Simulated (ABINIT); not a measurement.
# PbIF (P4/nmm): a self-consistent loop beyond G0W0, cycle by cycle, part 2 of 3

How far does self-consistency move the gap of PbIF (P4/nmm)?

ABINIT 10.8.3; LDA and many-body steps on it, plane waves. Known limits of the many-body steps: not at the basis limit; no spin-orbit coupling; coarse k mesh.

So far. Step 5 (evGW0, cycle 1): Against G0W0 in ABINIT (2×2×1 mesh, 150 bands, screening to 106.1 eV, Godby-Needs plasmon pole), the gap moves by +0.392 eV. This first cycle still uses the starting levels; it takes the full correction, at all points of the mesh, and its linearised value is 4.017 eV. Step 6 (evGW0, cycle 2): Against the cycle before, the gap moves by −0.156 eV.

## 7. evGW0, cycle 3

Level of this step: evGW0 on LDA, plane waves, norm-conserving pseudopotentials (ABINIT).

File run.abi:

```
acell 3*1.0 Angstrom
rprim 
  4.237400000000 0.000000000000 0.000000000000
  0.000000000000 4.237400000000 0.000000000000
  0.000000000000 0.000000000000 8.800000000000
ntypat 3
znucl 82 53 9
natom 6
typat 1 1 2 2 3 3
xred 
  0.500000000000 0.000000000000 0.163920000000
  0.000000000000 0.500000000000 0.836080000000
  0.500000000000 0.000000000000 0.662970000000
  0.000000000000 0.500000000000 0.337030000000
  0.000000000000 0.000000000000 0.000000000000
  0.500000000000 0.500000000000 0.000000000000
pp_dirpath "pseudos"
pseudos "Pb.upf, I.upf, F.upf"
ecut 36
ngkpt 2 2 1
nshiftk 1
shiftk 0 0 0
kptopt 1
chksymbreak 0
istwfk *1
occopt 1
irdwfk 1
optdriver 4
nband 150
gwcalctyp 10
ecutsigx 36
symsigma 1
nkptgw 3
kptgw 
  0.0000000000 0.0000000000 0.0000000000
  0.5000000000 0.0000000000 0.0000000000
  0.5000000000 0.5000000000 0.0000000000
bdgw 
  33 52
  33 52
  33 52
ecuteps 3.9
irdscr 1
ppmodel 1
irdqps 1
indata_prefix "in"
outdata_prefix "out"
tmpdata_prefix "tmp"
```

Started as:

```bash
OMP_NUM_THREADS=1 mpirun -n 8 abinit run.abi > log
```

What it wrote:

```text
.Version 10.8.3 of ABINIT. v10.8.2 released Aug 2026.

 Symmetries : space group P4/n m m (#129); Bravais tP (primitive tetrag.)
[... echo of the input left out ...]
== DATASET  1 ==================================================================
-   mpi_nproc: 8, omp_nthreads: 1 (-1 if OMP is not activated)

--- !DatasetInfo
iteration_state: {dtset: 1, }
dimensions: {natom: 6, nkpt: 3, mband: 150, nsppol: 1, nspinor: 1, nspden: 1, mpw: 11032, }
cutoff_energies: {ecut:  36.0, pawecutdg:  -1.0, }
[...]
Convergence of QP corrections
 >>>>> For spin  1 <<<<<
.  kptgw no:  1; Maximum DeltaE = (  25.816  25.816) for band index:  2
.  kptgw no:  2; Maximum DeltaE = (  -0.000   0.000) for band index: 19
.  kptgw no:  3; Maximum DeltaE = (  -0.002  -0.001) for band index: 20

== END DATASET(S) ==============================================================
================================================================================

 -outvars: echo values of variables after computation  --------
           etotal      0.0000000000E+00
            nband         150
             nkpt           3
          spgroup         129
 [... the other variables as echoed above ...]

 Calculation completed.
```

Elapsed: 39 s, on 8 MPI ranks of AMD EPYC 9B14 (Zen 4), shared host; peak memory 3.9 GiB; 5.2 min of CPU time.

Numbers from this step:

| Quantity | Value |
| --- | --- |
| quasiparticle gap on the points computed | 4.264 eV |
| gap of the density functional on the mesh | 2.304 eV |
| k of the valence top | 0, 0, 0 |
| k of the conduction bottom | 0, 0, 0 |
| least direct quasiparticle gap on the computed points | 4.264 eV |

Against the cycle before, the gap moves by +0.011 eV.

## 8. evGW0, cycle 4

run.abi is that of step 7.

What it wrote:

```text
.Version 10.8.3 of ABINIT. v10.8.2 released Aug 2026.

 Symmetries : space group P4/n m m (#129); Bravais tP (primitive tetrag.)
[... echo of the input left out ...]
== DATASET  1 ==================================================================
-   mpi_nproc: 8, omp_nthreads: 1 (-1 if OMP is not activated)

--- !DatasetInfo
iteration_state: {dtset: 1, }
dimensions: {natom: 6, nkpt: 3, mband: 150, nsppol: 1, nspinor: 1, nspden: 1, mpw: 11032, }
cutoff_energies: {ecut:  36.0, pawecutdg:  -1.0, }
[...]
Convergence of QP corrections
 >>>>> For spin  1 <<<<<
.  kptgw no:  1; Maximum DeltaE = (     NaN     NaN) for band index:  3
.  kptgw no:  2; Maximum DeltaE = (     NaN     NaN) for band index:  5
.  kptgw no:  3; Maximum DeltaE = (   0.000  -0.001) for band index: 20

== END DATASET(S) ==============================================================
================================================================================

 -outvars: echo values of variables after computation  --------
           etotal      0.0000000000E+00
            nband         150
             nkpt           3
          spgroup         129
 [... the other variables as echoed above ...]

 Calculation completed.
```

It took 40 s on 8 MPI ranks; peak memory 3.9 GiB.

Numbers from this step:

```
quasiparticle gap on the points computed              : 4.263 eV
gap of the density functional on the mesh             : 2.304 eV
k of the valence top                                  : 0, 0, 0
k of the conduction bottom                            : 0, 0, 0
least direct quasiparticle gap on the computed points : 4.263 eV
```

Against the cycle before, the gap moves by −0.001 eV.

## 9. Screening, 2×2×1 mesh, 150 bands, screening to 106.1 eV

This step: RPA screening on LDA, plane waves, norm-conserving pseudopotentials.

Changes to run.abi since step 8:

```diff
@@ -27,20 +27,13 @@
 irdwfk 1
-optdriver 4
+optdriver 3
 nband 150
+ecuteps 3.9
+inclvkb 2
+awtr 1
+symchi 1
 gwcalctyp 10
-ecutsigx 36
-symsigma 1
-nkptgw 3
-kptgw 
-  0.0000000000 0.0000000000 0.0000000000
-  0.5000000000 0.0000000000 0.0000000000
-  0.5000000000 0.5000000000 0.0000000000
-bdgw 
-  33 52
-  33 52
-  33 52
-ecuteps 3.9
-irdscr 1
-ppmodel 1
-irdqps 1
+mbpt_sciss 1.961 eV
+nqptdm 1
+qptdm 
+  0 0 0
 indata_prefix "in"
```

What it wrote:

```text
.Version 10.8.3 of ABINIT. v10.8.2 released Aug 2026.

 Symmetries : space group P4/n m m (#129); Bravais tP (primitive tetrag.)
[... echo of the input left out ...]
== DATASET  1 ==================================================================
-   mpi_nproc: 8, omp_nthreads: 1 (-1 if OMP is not activated)

--- !DatasetInfo
iteration_state: {dtset: 1, }
dimensions: {natom: 6, nkpt: 3, mband: 150, nsppol: 1, nspinor: 1, nspden: 1, mpw: 11032, }
cutoff_energies: {ecut:  36.0, pawecutdg:  -1.0, }
electrons: {nelect:   9.20000000E+01, charge:   0.00000000E+00, occopt:   1.00000000E+00, tsmear:   1.00000000E-02, }

 SCREENING: Calculation of the susceptibility and dielectric matrices

 Based on a program developped by R.W. Godby, V. Olevano, G. Onida, and L. Reining.
 Incorporated in ABINIT by V. Olevano, G.-M. Rignanese, and M. Torrent.
.Using double precision arithmetic ; gwpc =  8

[... cell and pseudopotentials left out ...]
--------------------------------------------------------------------------------

 ==== K-mesh for the wavefunctions ====
 Number of points in the irreducible wedge :     3
[... list of points left out ...]
 Together with 16 symmetry operations and time-reversal symmetry
 yields     4 points in the full Brillouin Zone.

 ==== Q-mesh for the screening function ====
 Number of points in the irreducible wedge :     3
[... list of points left out ...]
 Together with 16 symmetry operations and time-reversal symmetry
 yields     4 points in the full Brillouin Zone.

 setmesh: FFT mesh size selected  =    30x   30x   60
          total number of points  =        54000

 vcoul_init : cutoff-mode = AUXILIARY_FUNCTION
 q-points for optical limit:   1
     1)      0.000010    0.000020    0.000030

 Dielectric matrix will be calculated only for some
 selected q points provided by the user through the input variables
 nqptdm and qptdm

- screening: taking advantage of time-reversal symmetry
- Maximum band index for partially occupied states nbvw = 46
- Remaining bands to be divided among processors   nbcw = 104
- Number of bands treated by each node ~13

 rdqps: reading QP wavefunctions of the previous step
        looking for file in_QPS
 file not found, 1st iteration initialized with KS eigenelements

 screening : performing a first self-consistency
 update of the energies in W by a scissor operator
 applying a scissor operator of [eV] :   1.961

 Number of electrons calculated from density =   92.0000; Expected =   92.0000
 average of density, n =  0.086280
 r_s =    1.4039
 omega_plasma =   28.3342 [eV]

 calculating chi0 at frequencies [eV] :
  1    0.000000E+00    0.000000E+00
  2    0.000000E+00    2.833416E+01

--------------------------------------------------------------------------------
  q-point number  1        q = ( 0.000000, 0.000000, 0.000000) [r.l.u.]
--------------------------------------------------------------------------------
[... chi0 elements left out ...]
 For q-point:  0.000010 0.000020 0.000030
  dielectric constant =   5.4910
  dielectric constant without local fields =   6.1953

  Average fulfillment of the sum rule on Im[epsilon] for q-point    1 :     54.10  [%]
[... wings left out ...]
== END DATASET(S) ==============================================================
================================================================================

 -outvars: echo values of variables after computation  --------
           etotal      0.0000000000E+00
            nband         150
             nkpt           3
          spgroup         129
 [... the other variables as echoed above ...]

 Calculation completed.
```

It took 19 s on 8 MPI ranks; peak memory 2.6 GiB; 2.4 min of CPU time.

Numbers from this step:

```
ε∞ with local fields, on this mesh, along the program's q direction : 5.491
the same without local fields                                       : 6.195
plasma frequency                                                    : 28.33 eV
plane waves in the screening matrix                                 : 387
```

This screening uses the functional's bands under a rigid shift, the mean opening of the cycle before.

## 10. Screening, 2×2×1 mesh, 150 bands, screening to 106.1 eV

This step: RPA screening on LDA from quasiparticle energies, plane waves, norm-conserving pseudopotentials.

Changes to run.abi since step 9:

```diff
@@ -33,7 +33,8 @@
 symchi 1
+irdqps 1
 gwcalctyp 10
-mbpt_sciss 1.961 eV
-nqptdm 1
+nqptdm 2
 qptdm 
-  0 0 0
+  0.5000000000 0.0000000000 0.0000000000
+  0.5000000000 0.5000000000 0.0000000000
 indata_prefix "in"
```

File mrgscr.stdin:

```
2
merged
q0_SCR
out_SCR
1
```

Started as:

```bash
OMP_NUM_THREADS=1 mpirun -n 8 abinit run.abi > log; mrgscr < mrgscr.stdin
```

What it wrote:

```text
.Version 10.8.3 of ABINIT. v10.8.2 released Aug 2026.

 Symmetries : space group P4/n m m (#129); Bravais tP (primitive tetrag.)
[... echo of the input left out ...]
== DATASET  1 ==================================================================
-   mpi_nproc: 8, omp_nthreads: 1 (-1 if OMP is not activated)

--- !DatasetInfo
iteration_state: {dtset: 1, }
dimensions: {natom: 6, nkpt: 3, mband: 150, nsppol: 1, nspinor: 1, nspden: 1, mpw: 11032, }
cutoff_energies: {ecut:  36.0, pawecutdg:  -1.0, }
[...]
q-point number  2        q = ( 0.500000, 0.500000, 0.000000) [r.l.u.]
--------------------------------------------------------------------------------
[... chi0 elements left out ...]
  Average fulfillment of the sum rule on Im[epsilon] for q-point    3 :     50.99  [%]

== END DATASET(S) ==============================================================
================================================================================

 -outvars: echo values of variables after computation  --------
           etotal      0.0000000000E+00
            nband         150
             nkpt           3
          spgroup         129
 [... the other variables as echoed above ...]

 Calculation completed.
```

Elapsed: 7.6 s, on 8 MPI ranks; peak memory 2.1 GiB.

This step gave:

* plasma frequency: 28.33 eV
* plane waves in the screening matrix: 387

This screening reads the quasiparticle levels of the cycle before.

## 11. evGW, cycle 1

This step: evGW on LDA, plane waves, norm-conserving pseudopotentials.

Changes to run.abi since step 10:

```diff
@@ -27,14 +27,20 @@
 irdwfk 1
-optdriver 3
+optdriver 4
 nband 150
-ecuteps 3.9
-inclvkb 2
-awtr 1
-symchi 1
-irdqps 1
 gwcalctyp 10
-nqptdm 2
-qptdm 
+ecutsigx 36
+symsigma 1
+nkptgw 3
+kptgw 
+  0.0000000000 0.0000000000 0.0000000000
   0.5000000000 0.0000000000 0.0000000000
   0.5000000000 0.5000000000 0.0000000000
+bdgw 
+  33 52
+  33 52
+  33 52
+ecuteps 3.9
+irdscr 1
+ppmodel 1
+irdqps 1
 indata_prefix "in"
```

Started as:

```bash
OMP_NUM_THREADS=1 mpirun -n 8 abinit run.abi > log
```

What it wrote:

```text
.Version 10.8.3 of ABINIT. v10.8.2 released Aug 2026.

 Symmetries : space group P4/n m m (#129); Bravais tP (primitive tetrag.)
[... echo of the input left out ...]
== DATASET  1 ==================================================================
-   mpi_nproc: 8, omp_nthreads: 1 (-1 if OMP is not activated)

--- !DatasetInfo
iteration_state: {dtset: 1, }
dimensions: {natom: 6, nkpt: 3, mband: 150, nsppol: 1, nspinor: 1, nspden: 1, mpw: 11032, }
cutoff_energies: {ecut:  36.0, pawecutdg:  -1.0, }
[...]
Convergence of QP corrections
 >>>>> For spin  1 <<<<<
.  kptgw no:  1; Maximum DeltaE = (   0.000   0.000) for band index:  3
.  kptgw no:  2; Maximum DeltaE = (   0.000   0.000) for band index:  5
.  kptgw no:  3; Maximum DeltaE = (  -0.168   0.000) for band index:  3

== END DATASET(S) ==============================================================
================================================================================

 -outvars: echo values of variables after computation  --------
           etotal      0.0000000000E+00
            nband         150
             nkpt           3
          spgroup         129
 [... the other variables as echoed above ...]

 Calculation completed.
```

The job ended after 40 s (8 MPI ranks; peak memory 3.9 GiB; 5.3 min of CPU time).

This step gave:

```
quasiparticle gap on the points computed              : 4.621 eV
gap of the density functional on the mesh             : 2.304 eV
k of the valence top                                  : 0, 0, 0
k of the conduction bottom                            : 0, 0, 0
least direct quasiparticle gap on the computed points : 4.621 eV
```

Against G0W0 in ABINIT (2×2×1 mesh, 150 bands, screening to 106.1 eV, Godby-Needs plasmon pole), the gap moves by +0.604 eV.

## 12. Screening, 2×2×1 mesh, 150 bands, screening to 106.1 eV

This step: RPA screening on LDA, plane waves, norm-conserving pseudopotentials.

Changes to run.abi since step 11:

```diff
@@ -27,20 +27,13 @@
 irdwfk 1
-optdriver 4
+optdriver 3
 nband 150
+ecuteps 3.9
+inclvkb 2
+awtr 1
+symchi 1
 gwcalctyp 10
-ecutsigx 36
-symsigma 1
-nkptgw 3
-kptgw 
-  0.0000000000 0.0000000000 0.0000000000
-  0.5000000000 0.0000000000 0.0000000000
-  0.5000000000 0.5000000000 0.0000000000
-bdgw 
-  33 52
-  33 52
-  33 52
-ecuteps 3.9
-irdscr 1
-ppmodel 1
-irdqps 1
+mbpt_sciss 2.326 eV
+nqptdm 1
+qptdm 
+  0 0 0
 indata_prefix "in"
```

What it wrote:

```text
.Version 10.8.3 of ABINIT. v10.8.2 released Aug 2026.

 Symmetries : space group P4/n m m (#129); Bravais tP (primitive tetrag.)
[... echo of the input left out ...]
== DATASET  1 ==================================================================
-   mpi_nproc: 8, omp_nthreads: 1 (-1 if OMP is not activated)

--- !DatasetInfo
iteration_state: {dtset: 1, }
dimensions: {natom: 6, nkpt: 3, mband: 150, nsppol: 1, nspinor: 1, nspden: 1, mpw: 11032, }
cutoff_energies: {ecut:  36.0, pawecutdg:  -1.0, }
[...]
[... chi0 elements left out ...]
 For q-point:  0.000010 0.000020 0.000030
  dielectric constant =   5.2813
  dielectric constant without local fields =   5.9396

  Average fulfillment of the sum rule on Im[epsilon] for q-point    1 :     54.90  [%]
[... wings left out ...]
== END DATASET(S) ==============================================================
================================================================================

 -outvars: echo values of variables after computation  --------
           etotal      0.0000000000E+00
            nband         150
             nkpt           3
          spgroup         129
 [... the other variables as echoed above ...]

 Calculation completed.
```

It took 19 s on 8 MPI ranks; peak memory 2.6 GiB.

This step gave:

| Item | Value |
| --- | --- |
| ε∞ with local fields, on this mesh, along the program's q direction | 5.281 |
| the same without local fields | 5.940 |
| plasma frequency | 28.33 eV |
| plane waves in the screening matrix | 387 |

This screening uses the functional's bands under a rigid shift, the mean opening of the cycle before.

## 13. Screening, 2×2×1 mesh, 150 bands, screening to 106.1 eV

This step: RPA screening on LDA from quasiparticle energies, plane waves, norm-conserving pseudopotentials.

Changes to run.abi since step 12:

```diff
@@ -33,7 +33,8 @@
 symchi 1
+irdqps 1
 gwcalctyp 10
-mbpt_sciss 2.326 eV
-nqptdm 1
+nqptdm 2
 qptdm 
-  0 0 0
+  0.5000000000 0.0000000000 0.0000000000
+  0.5000000000 0.5000000000 0.0000000000
 indata_prefix "in"
```

mrgscr.stdin is that of step 10.

Started as:

```bash
OMP_NUM_THREADS=1 mpirun -n 8 abinit run.abi > log; mrgscr < mrgscr.stdin
```

What it wrote:

```text
.Version 10.8.3 of ABINIT. v10.8.2 released Aug 2026.

 Symmetries : space group P4/n m m (#129); Bravais tP (primitive tetrag.)
[... echo of the input left out ...]
== DATASET  1 ==================================================================
-   mpi_nproc: 8, omp_nthreads: 1 (-1 if OMP is not activated)

--- !DatasetInfo
iteration_state: {dtset: 1, }
dimensions: {natom: 6, nkpt: 3, mband: 150, nsppol: 1, nspinor: 1, nspden: 1, mpw: 11032, }
cutoff_energies: {ecut:  36.0, pawecutdg:  -1.0, }
[...]
q-point number  2        q = ( 0.500000, 0.500000, 0.000000) [r.l.u.]
--------------------------------------------------------------------------------
[... chi0 elements left out ...]
  Average fulfillment of the sum rule on Im[epsilon] for q-point    3 :     51.39  [%]

== END DATASET(S) ==============================================================
================================================================================

 -outvars: echo values of variables after computation  --------
           etotal      0.0000000000E+00
            nband         150
             nkpt           3
          spgroup         129
 [... the other variables as echoed above ...]

 Calculation completed.
```

The job ended after 7.5 s (8 MPI ranks; peak memory 2.1 GiB).

Numbers from this step:

| Property | Result |
| --- | --- |
| plasma frequency | 28.33 eV |
| plane waves in the screening matrix | 387 |

This screening reads the quasiparticle levels of the cycle before.

## 14. evGW, cycle 2

This step: evGW on LDA, plane waves, norm-conserving pseudopotentials.

Changes to run.abi since step 13:

```diff
@@ -27,14 +27,20 @@
 irdwfk 1
-optdriver 3
+optdriver 4
 nband 150
-ecuteps 3.9
-inclvkb 2
-awtr 1
-symchi 1
-irdqps 1
 gwcalctyp 10
-nqptdm 2
-qptdm 
+ecutsigx 36
+symsigma 1
+nkptgw 3
+kptgw 
+  0.0000000000 0.0000000000 0.0000000000
   0.5000000000 0.0000000000 0.0000000000
   0.5000000000 0.5000000000 0.0000000000
+bdgw 
+  33 52
+  33 52
+  33 52
+ecuteps 3.9
+irdscr 1
+ppmodel 1
+irdqps 1
 indata_prefix "in"
```

Started as:

```bash
OMP_NUM_THREADS=1 mpirun -n 8 abinit run.abi > log
```

What it wrote:

```text
.Version 10.8.3 of ABINIT. v10.8.2 released Aug 2026.

 Symmetries : space group P4/n m m (#129); Bravais tP (primitive tetrag.)
[... echo of the input left out ...]
== DATASET  1 ==================================================================
-   mpi_nproc: 8, omp_nthreads: 1 (-1 if OMP is not activated)

--- !DatasetInfo
iteration_state: {dtset: 1, }
dimensions: {natom: 6, nkpt: 3, mband: 150, nsppol: 1, nspinor: 1, nspden: 1, mpw: 11032, }
cutoff_energies: {ecut:  36.0, pawecutdg:  -1.0, }
[...]
Convergence of QP corrections
 >>>>> For spin  1 <<<<<
.  kptgw no:  1; Maximum DeltaE = (   0.000   0.000) for band index: 17
.  kptgw no:  2; Maximum DeltaE = (     NaN     NaN) for band index:  7
.  kptgw no:  3; Maximum DeltaE = (  -0.025  -0.000) for band index:  1

== END DATASET(S) ==============================================================
================================================================================

 -outvars: echo values of variables after computation  --------
           etotal      0.0000000000E+00
            nband         150
             nkpt           3
          spgroup         129
 [... the other variables as echoed above ...]

 Calculation completed.
```

Elapsed: 40 s, on 8 MPI ranks; peak memory 3.9 GiB.

Numbers from this step:

* quasiparticle gap on the points computed: 4.653 eV
* gap of the density functional on the mesh: 2.304 eV
* k of the valence top: 0, 0, 0
* k of the conduction bottom: 0, 0, 0
* least direct quasiparticle gap on the computed points: 4.653 eV

Against the cycle before, the gap moves by +0.032 eV.

(Continued in part 3 of 3.)

[Paths, hosts, dates, memory and timing lines, banners, echoed tables and standing remarks are left out of the program output.]

[Logs are printed without paths, hosts, clocks, repeated set-up lines and the standing remarks that a program may print on its own settings, such as how far it seeks lower states.]

[Runs of the session that timed out or met a known fault of the program may be left out.]

[Hosts, paths, dates, database ids (printed as entryN), source tags and the programs' standing remarks are cut or masked in the printed files.]

[G0W0 gaps are taken among the corrected bands and points alone; a level outside them can change the order at an edge.]

[Where the unnamed code stands beside ABINIT at settings called matched, ABINIT's density can come from a denser mesh and the files from another edition; pairs whose starting gaps differed by over 0.03 eV were left out, so agreement reads better than it is.]
